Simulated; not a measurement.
## Magnetic state of MgCr2O4 from several starts

Does MgCr2O4 prefer parallel or opposed moments?

Method: PBEsol with U = 3.5 eV on Cr d; plane-wave spin-polarised DFT, collinear, default PAW files, self-consistent single point.

The experiments to compare with:

“Manifolds of magnetic ordered states and excitations in the almost Heisenberg pyrochlore antiferromagnet MgCr2O4” (2018, arxiv:1803.01703) reports for MgCr2O4, tetragonal distorted spinel, by neutron diffraction (single crystals, multidomain): moment (ordered moment per Cr, k2=(1 0 1/2) phase, equal k1 and k2 amounts …) 2.08 ± 0.03 μB [assumes equal k1 and k2 phase amounts; fitted structure models incompatible with …].

Most raw output is cut from this account.

In doubt: warnings of the run leave room for a lower electronic state (step 2), so energies may not be the lowest and differences between runs may mislead.

## 1. The starting structure

It takes space group I4_1/amd (No. 141, tetragonal). The conventional cell has a = 5.892 Å, b = 5.892 Å, c = 8.317 Å, α = 90.00°, β = 90.00°, γ = 90.00°. Nearest to Mg lie 4 O at 1.93 Å. Nearest to Cr lie 6 O at 2.01 Å. Nearest to O lie 1 Mg at 1.93 Å and 3 Cr at 2.01 Å. Farther neighbours and most contacts between anions are not listed.

Coordinates:

```cif
data_structure
_symmetry_space_group_name_H-M 'P 1'
_symmetry_Int_Tables_number 1
_cell_length_a 5.8864
_cell_length_b 5.8864
_cell_length_c 5.8864
_cell_angle_alpha 119.937
_cell_angle_beta 119.937
_cell_angle_gamma 90.108
_cell_volume 144.36
loop_
_atom_site_label
_atom_site_type_symbol
_atom_site_fract_x
_atom_site_fract_y
_atom_site_fract_z
_atom_site_occupancy
Mg1 Mg 0.75000 0.25000 0.50000 1
Mg2 Mg 0.00000 0.00000 0.00000 1
Cr3 Cr 0.37500 0.62500 0.75000 1
Cr4 Cr 0.37500 0.12500 0.75000 1
Cr5 Cr 0.87500 0.62500 0.25000 1
Cr6 Cr 0.37500 0.62500 0.25000 1
O7 O 0.13480 0.86650 0.26830 1
O8 O 0.61650 0.84820 0.23170 1
O9 O 0.59820 0.86650 0.73170 1
O10 O 0.61650 0.38480 0.76830 1
O11 O 0.61520 0.38350 0.23170 1
O12 O 0.13350 0.86520 0.73170 1
O13 O 0.15180 0.38350 0.76830 1
O14 O 0.13350 0.40180 0.26830 1
```

## 2. Start 1: ferro ++++

A self-consistent run from these starting moments shows which magnetic state they lead to.

All moments start parallel, the simplest order.

The input, input.yaml:

```yaml
crystal:
  lattice:
    - [-2.945995, 2.945995, 4.158385]
    - [2.945995, -2.945995, 4.158385]
    - [2.945995, 2.945995, -4.158385]
  atoms:
    - { symbol: Mg, position: [0.75, 0.25, 0.5] }
    - { symbol: Mg, position: [0.0, 0.0, 0.0] }
    - { symbol: Cr, position: [0.375, 0.625, 0.75], spin: 3.0 }
    - { symbol: Cr, position: [0.375, 0.125, 0.75], spin: 3.0 }
    - { symbol: Cr, position: [0.875, 0.625, 0.25], spin: 3.0 }
    - { symbol: Cr, position: [0.375, 0.625, 0.25], spin: 3.0 }
    - { symbol: O, position: [0.1348, 0.8665, 0.2683] }
    - { symbol: O, position: [0.6165, 0.8482, 0.2317] }
    - { symbol: O, position: [0.5982, 0.8665, 0.7317] }
    - { symbol: O, position: [0.6165, 0.3848, 0.7683] }
    - { symbol: O, position: [0.6152, 0.3835, 0.2317] }
    - { symbol: O, position: [0.1335, 0.8652, 0.7317] }
    - { symbol: O, position: [0.1518, 0.3835, 0.7683] }
    - { symbol: O, position: [0.1335, 0.4018, 0.2683] }
magnetization:
  spin_polarized: true
kpoints:
  mp_grid: { grid: [8, 8, 8] }
hamiltonian:
  xc: pbesol
  hubbard:
    sites: [{ species: Cr, l: d, u_eff: 3.5 }]
    projectors: ortho-atomic
scf:
  occupations: { method: fermi_dirac, width: 0.1 }
checkpoint:
  write: ground.run
  compress: false
  write_wavefunctions: false
  write_every: 100000
```

Started as:

```sh
> dft run input.yaml --threads 8 --pin off --max-ram 15360MiB --backend cpu --events-out ev --progress --plain --runs-dir out
```

The job ended after 23 s (8 threads of Arm Neoverse V2, shared host; peak memory 1.7 GiB; 2.9 min of CPU time).

Site moment by atom:

| atom | site moment (μB) |
| --- | --- |
| Mg1 | 0.00 |
| Mg2 | 0.00 |
| Cr3 | 2.50 |
| Cr4 | 2.50 |
| Cr5 | 2.50 |
| Cr6 | 2.50 |
| O7 | -0.03 |
| O8 | -0.03 |
| O9 | -0.03 |
| O10 | -0.03 |
| O11 | -0.03 |
| O12 | -0.03 |
| O13 | -0.03 |
| O14 | -0.03 |

The run ends ferromagnetic, with moments up to 2.50 μB.

## 3. Order 2, typed as antiferro ++−−

Opposed moments come next; the k mesh has the same density, so that energies compare.

To compare like with like, the orbital state of the lowest run so far is carried over.

The input, input.yaml:

```yaml
crystal:
  lattice:
    - [-2.945995, 2.945995, 4.158385]
    - [2.945995, -2.945995, 4.158385]
    - [2.945995, 2.945995, -4.158385]
  atoms:
    - { symbol: Mg, position: [0.75, 0.25, 0.5] }
    - { symbol: Mg, position: [0.0, 0.0, 0.0] }
    - { symbol: Cr, position: [0.375, 0.625, 0.75], spin: 3.0 }
    - { symbol: Cr, position: [0.375, 0.125, 0.75], spin: 3.0 }
    - { symbol: Cr, position: [0.875, 0.625, 0.25], spin: -3.0 }
    - { symbol: Cr, position: [0.375, 0.625, 0.25], spin: -3.0 }
    - { symbol: O, position: [0.1348, 0.8665, 0.2683] }
    - { symbol: O, position: [0.6165, 0.8482, 0.2317] }
    - { symbol: O, position: [0.5982, 0.8665, 0.7317] }
    - { symbol: O, position: [0.6165, 0.3848, 0.7683] }
    - { symbol: O, position: [0.6152, 0.3835, 0.2317] }
    - { symbol: O, position: [0.1335, 0.8652, 0.7317] }
    - { symbol: O, position: [0.1518, 0.3835, 0.7683] }
    - { symbol: O, position: [0.1335, 0.4018, 0.2683] }
magnetization:
  spin_polarized: true
kpoints:
  mp_grid: { grid: [8, 8, 8] }
hamiltonian:
  xc: pbesol
  hubbard:
    occupation_matrices:
      a2_more:
        matrix:
          - [0.3411, 0.0, -0.0056, -0.006, 0.0]
          - [0.0, 0.9904, 0.0, 0.0, -0.0049]
          - [-0.0056, 0.0, 0.9911, -0.0006, 0.0]
          - [-0.006, 0.0, -0.0006, 0.9907, 0.0]
          - [0.0, -0.0049, 0.0, 0.0, 0.341]
      a2_less:
        matrix:
          - [0.2282, 0.0, 0.0047, 0.0061, 0.0]
          - [0.0, 0.0789, 0.0, 0.0, 0.007]
          - [0.0047, 0.0, 0.0806, -0.001, 0.0]
          - [0.0061, 0.0, -0.001, 0.0797, 0.0]
          - [0.0, 0.007, 0.0, 0.0, 0.2287]
      a3_more:
        matrix:
          - [0.3411, 0.0056, 0.0, 0.006, 0.0]
          - [0.0056, 0.9911, 0.0, -0.0006, 0.0]
          - [0.0, 0.0, 0.9904, 0.0, 0.0049]
          - [0.006, -0.0006, 0.0, 0.9907, 0.0]
          - [0.0, 0.0, 0.0049, 0.0, 0.341]
      a3_less:
        matrix:
          - [0.2282, -0.0047, 0.0, -0.0061, 0.0]
          - [-0.0047, 0.0806, 0.0, -0.001, 0.0]
          - [0.0, 0.0, 0.0789, 0.0, -0.007]
          - [-0.0061, -0.001, 0.0, 0.0797, 0.0]
          - [0.0, 0.0, -0.007, 0.0, 0.2287]
      a4_more:
        matrix:
          - [0.3411, 0.0, 0.0056, -0.006, 0.0]
          - [0.0, 0.9904, 0.0, 0.0, 0.0049]
          - [0.0056, 0.0, 0.9911, 0.0006, 0.0]
          - [-0.006, 0.0, 0.0006, 0.9907, 0.0]
          - [0.0, 0.0049, 0.0, 0.0, 0.341]
      a4_less:
        matrix:
          - [0.2282, 0.0, -0.0047, 0.0061, 0.0]
          - [0.0, 0.0789, 0.0, 0.0, -0.007]
          - [-0.0047, 0.0, 0.0806, 0.001, 0.0]
          - [0.0061, 0.0, 0.001, 0.0797, 0.0]
          - [0.0, -0.007, 0.0, 0.0, 0.2287]
      a5_more:
        matrix:
          - [0.3411, -0.0056, 0.0, 0.006, 0.0]
          - [-0.0056, 0.9911, 0.0, 0.0006, 0.0]
          - [0.0, 0.0, 0.9904, 0.0, -0.0049]
          - [0.006, 0.0006, 0.0, 0.9907, 0.0]
          - [0.0, 0.0, -0.0049, 0.0, 0.341]
      a5_less:
        matrix:
          - [0.2282, 0.0047, 0.0, -0.0061, 0.0]
          - [0.0047, 0.0806, 0.0, 0.001, 0.0]
          - [0.0, 0.0, 0.0789, 0.0, 0.007]
          - [-0.0061, 0.001, 0.0, 0.0797, 0.0]
          - [0.0, 0.0, 0.007, 0.0, 0.2287]
    sites:
      - { site: 2, l: d, u_eff: 3.5, starting_ns: [{ spin: up, occupation_matrix: a2_more }, { spin: down, occupation_matrix: a2_less }] }
      - { site: 3, l: d, u_eff: 3.5, starting_ns: [{ spin: up, occupation_matrix: a3_more }, { spin: down, occupation_matrix: a3_less }] }
      - { site: 4, l: d, u_eff: 3.5, starting_ns: [{ spin: up, occupation_matrix: a4_less }, { spin: down, occupation_matrix: a4_more }] }
      - { site: 5, l: d, u_eff: 3.5, starting_ns: [{ spin: up, occupation_matrix: a5_less }, { spin: down, occupation_matrix: a5_more }] }
    projectors: ortho-atomic
scf:
  occupations: { method: fermi_dirac, width: 0.1 }
  lower_state_search: "off"
checkpoint:
  write: ground.run
  compress: false
  write_wavefunctions: false
  write_every: 100000
```

Elapsed: 37 s, on 8 threads; peak memory 3 GiB; 4.8 min of CPU time.

Site moment by atom:

| atom | site moment (μB) |
| --- | --- |
| Mg1 | 0.00 |
| Mg2 | 0.00 |
| Cr3 | 2.47 |
| Cr4 | 2.47 |
| Cr5 | -2.47 |
| Cr6 | -2.47 |
| O7 | 0.01 |
| O8 | 0.01 |
| O9 | -0.01 |
| O10 | -0.01 |
| O11 | 0.01 |
| O12 | -0.01 |
| O13 | -0.01 |
| O14 | 0.01 |

The run ends antiferromagnetic, with moments up to 2.47 μB, 5.88 meV an atom below the first run in free energy.

## 4. Run 3 (ferri +++−)

The density is converged from the given moments; the state reached depends on that start.

The shells start from the occupation matrices of the lowest run so far, in the hope that the orders share one orbital state.

The input, input.yaml:

```yaml
crystal:
  lattice:
    - [-2.945995, 2.945995, 4.158385]
    - [2.945995, -2.945995, 4.158385]
    - [2.945995, 2.945995, -4.158385]
  atoms:
    - { symbol: Mg, position: [0.75, 0.25, 0.5] }
    - { symbol: Mg, position: [0.0, 0.0, 0.0] }
    - { symbol: Cr, position: [0.375, 0.625, 0.75], spin: 3.0 }
    - { symbol: Cr, position: [0.375, 0.125, 0.75], spin: 3.0 }
    - { symbol: Cr, position: [0.875, 0.625, 0.25], spin: 3.0 }
    - { symbol: Cr, position: [0.375, 0.625, 0.25], spin: -3.0 }
    - { symbol: O, position: [0.1348, 0.8665, 0.2683] }
    - { symbol: O, position: [0.6165, 0.8482, 0.2317] }
    - { symbol: O, position: [0.5982, 0.8665, 0.7317] }
    - { symbol: O, position: [0.6165, 0.3848, 0.7683] }
    - { symbol: O, position: [0.6152, 0.3835, 0.2317] }
    - { symbol: O, position: [0.1335, 0.8652, 0.7317] }
    - { symbol: O, position: [0.1518, 0.3835, 0.7683] }
    - { symbol: O, position: [0.1335, 0.4018, 0.2683] }
magnetization:
  spin_polarized: true
kpoints:
  mp_grid: { grid: [8, 8, 8] }
hamiltonian:
  xc: pbesol
  hubbard:
    occupation_matrices:
      a2_more:
        matrix:
          - [0.3317, -0.0034, -0.0105, -0.0163, -0.0054]
          - [-0.0034, 0.9876, -0.0012, -0.0004, -0.0123]
          - [-0.0105, -0.0012, 0.9892, -0.0016, -0.0047]
          - [-0.0163, -0.0004, -0.0016, 0.9871, -0.0008]
          - [-0.0054, -0.0123, -0.0047, -0.0008, 0.3379]
      a2_less:
        matrix:
          - [0.2373, -0.001, 0.0025, 0.0015, 0.0026]
          - [-0.001, 0.0835, -0.0004, -0.001, 0.003]
          - [0.0025, -0.0004, 0.0821, 0.0001, -0.0018]
          - [0.0015, -0.001, 0.0001, 0.0822, 0.0002]
          - [0.0026, 0.003, -0.0018, 0.0002, 0.2346]
      a3_more:
        matrix:
          - [0.3317, 0.0105, 0.0034, 0.0163, -0.0054]
          - [0.0105, 0.9892, -0.0012, -0.0016, 0.0047]
          - [0.0034, -0.0012, 0.9876, -0.0004, 0.0123]
          - [0.0163, -0.0016, -0.0004, 0.9871, 0.0008]
          - [-0.0054, 0.0047, 0.0123, 0.0008, 0.3379]
      a3_less:
        matrix:
          - [0.2373, -0.0025, 0.001, -0.0015, 0.0026]
          - [-0.0025, 0.0821, -0.0004, 0.0001, 0.0018]
          - [0.001, -0.0004, 0.0835, -0.001, -0.003]
          - [-0.0015, 0.0001, -0.001, 0.0822, -0.0002]
          - [0.0026, 0.0018, -0.003, -0.0002, 0.2346]
      a4_more:
        matrix:
          - [0.3317, 0.0034, 0.0105, -0.0163, -0.0054]
          - [0.0034, 0.9876, -0.0012, 0.0004, 0.0123]
          - [0.0105, -0.0012, 0.9892, 0.0016, 0.0047]
          - [-0.0163, 0.0004, 0.0016, 0.9871, -0.0008]
          - [-0.0054, 0.0123, 0.0047, -0.0008, 0.3379]
      a4_less:
        matrix:
          - [0.2373, 0.001, -0.0025, 0.0015, 0.0026]
          - [0.001, 0.0835, -0.0004, 0.001, -0.003]
          - [-0.0025, -0.0004, 0.0821, -0.0001, 0.0018]
          - [0.0015, 0.001, -0.0001, 0.0822, 0.0002]
          - [0.0026, -0.003, 0.0018, 0.0002, 0.2346]
      a5_more:
        matrix:
          - [0.3317, -0.0105, -0.0034, 0.0163, -0.0054]
          - [-0.0105, 0.9892, -0.0012, 0.0016, -0.0047]
          - [-0.0034, -0.0012, 0.9876, 0.0004, -0.0123]
          - [0.0163, 0.0016, 0.0004, 0.9871, 0.0008]
          - [-0.0054, -0.0047, -0.0123, 0.0008, 0.3379]
      a5_less:
        matrix:
          - [0.2373, 0.0025, -0.001, -0.0015, 0.0026]
          - [0.0025, 0.0821, -0.0004, -0.0001, -0.0018]
          - [-0.001, -0.0004, 0.0835, 0.001, 0.003]
          - [-0.0015, -0.0001, 0.001, 0.0822, -0.0002]
          - [0.0026, -0.0018, 0.003, -0.0002, 0.2346]
    sites:
      - { site: 2, l: d, u_eff: 3.5, starting_ns: [{ spin: up, occupation_matrix: a2_more }, { spin: down, occupation_matrix: a2_less }] }
      - { site: 3, l: d, u_eff: 3.5, starting_ns: [{ spin: up, occupation_matrix: a3_more }, { spin: down, occupation_matrix: a3_less }] }
      - { site: 4, l: d, u_eff: 3.5, starting_ns: [{ spin: up, occupation_matrix: a4_more }, { spin: down, occupation_matrix: a4_less }] }
      - { site: 5, l: d, u_eff: 3.5, starting_ns: [{ spin: up, occupation_matrix: a5_less }, { spin: down, occupation_matrix: a5_more }] }
    projectors: ortho-atomic
scf:
  occupations: { method: fermi_dirac, width: 0.1 }
  lower_state_search: "off"
checkpoint:
  write: ground.run
  compress: false
  write_wavefunctions: false
  write_every: 100000
```

The job ended after 86 s (8 threads; peak memory 4.6 GiB; 11 min of CPU time).

Site moment by atom:

| atom | site moment (μB) |
| --- | --- |
| Mg1 | 0.00 |
| Mg2 | 0.00 |
| Cr3 | 2.49 |
| Cr4 | 2.49 |
| Cr5 | 2.49 |
| Cr6 | -2.45 |
| O7 | -0.01 |
| O8 | -0.01 |
| O9 | -0.01 |
| O10 | -0.03 |
| O11 | -0.01 |
| O12 | -0.03 |
| O13 | -0.01 |
| O14 | -0.01 |

The run ends ferrimagnetic, with moments up to 2.49 μB, 4.50 meV an atom below the first run in free energy.

## 5. Order 4, typed as ferro ++++

The same order again, its shells started from the orbital state of the lowest run.

input.yaml: that of step 4 with these lines changed.

```diff
@@ -11,3 +11,3 @@
     - { symbol: Cr, position: [0.875, 0.625, 0.25], spin: 3.0 }
-    - { symbol: Cr, position: [0.375, 0.625, 0.25], spin: -3.0 }
+    - { symbol: Cr, position: [0.375, 0.625, 0.25], spin: 3.0 }
     - { symbol: O, position: [0.1348, 0.8665, 0.2683] }
@@ -88,3 +88,3 @@
       - { site: 4, l: d, u_eff: 3.5, starting_ns: [{ spin: up, occupation_matrix: a4_more }, { spin: down, occupation_matrix: a4_less }] }
-      - { site: 5, l: d, u_eff: 3.5, starting_ns: [{ spin: up, occupation_matrix: a5_less }, { spin: down, occupation_matrix: a5_more }] }
+      - { site: 5, l: d, u_eff: 3.5, starting_ns: [{ spin: up, occupation_matrix: a5_more }, { spin: down, occupation_matrix: a5_less }] }
     projectors: ortho-atomic
```

Elapsed: 30 s, on 8 threads; peak memory 2.1 GiB.

The run ends ferromagnetic, with moments up to 2.50 μB.

It ends on the same state as the earlier run of this order.

## 6. Energies of the orders

Lowest of the starts tried; no proof of the ground state. Ranking, by row:

| typed order | final state | order kept | energy over the lowest (meV an atom) | energy (meV a magnetic atom) | largest moment (μB) | net moment (μB a cell) | atoms |
| --- | --- | --- | --- | --- | --- | --- | --- |
| antiferro ++-- | antiferromagnetic | yes | 0 | 0 | 2.466 | 0 | 14 |
| ferri +++- | ferrimagnetic | yes | 1.379 | 4.827 | 2.485 | 6 | 14 |
| ferro ++++ | ferromagnetic | yes | 5.88 | 20.58 | 2.504 | 12 | 14 |

## 7. Summary of results

| Item | Value |
| --- | --- |
| lowest state found | antiferromagnetic (typed antiferro ++−−) |
| largest site moment in that state | 2.47 μB |
| net moment a cell in that state | 0 μB |
| next state | ferrimagnetic, 4.83 meV a magnetic atom higher |

What this shows: Of the runs that finished, the antiferromagnetic state from the start «antiferro ++−−» lies lowest, with moments up to 2.47 μB, 4.8 meV a magnetic atom below the next, a ferrimagnetic state. The moments on Cr change by no more than 3 % between the orders, so they keep their size.

To bear in mind: Only 3 distinct collinear end states were compared; further patterns, canted and longer-period orders are not in the ranking. Computed site moments are spin alone, inside a sphere; measured ones hold the orbital part as well. The cell is a database entry; whether it is the phase that this substance takes at low temperature was not checked, so the results belong to this structure alone. The program's own search for lower states was off in the run that this rests on.

Calculation against experiment:

```
        quantity  measured  PBEsol with U = 3.5 eV on Cr d
moment (Cr) (μB)      2.08                  2.47 (+18.6 %)
```

Measured values from arxiv:1803.01703 (2018).

Verdict: The moment is off by +18.6 %. No cell relaxation is part of this session.

[Logs and program files are shortened in this print: banners, set-up blocks, solver, clock and traceback lines can be left out without a mark of their own.]

[Logs are printed without paths, hosts, clocks, repeated set-up lines and the standing remarks that a program may print on its own settings, such as how far it seeks lower states.]

[Hosts, paths, dates, database ids (printed as entryN), source tags and the programs' standing remarks are cut or masked in the printed files.]

[Where a cell is said to come from a database of computed structures, the database is the Materials Project.]
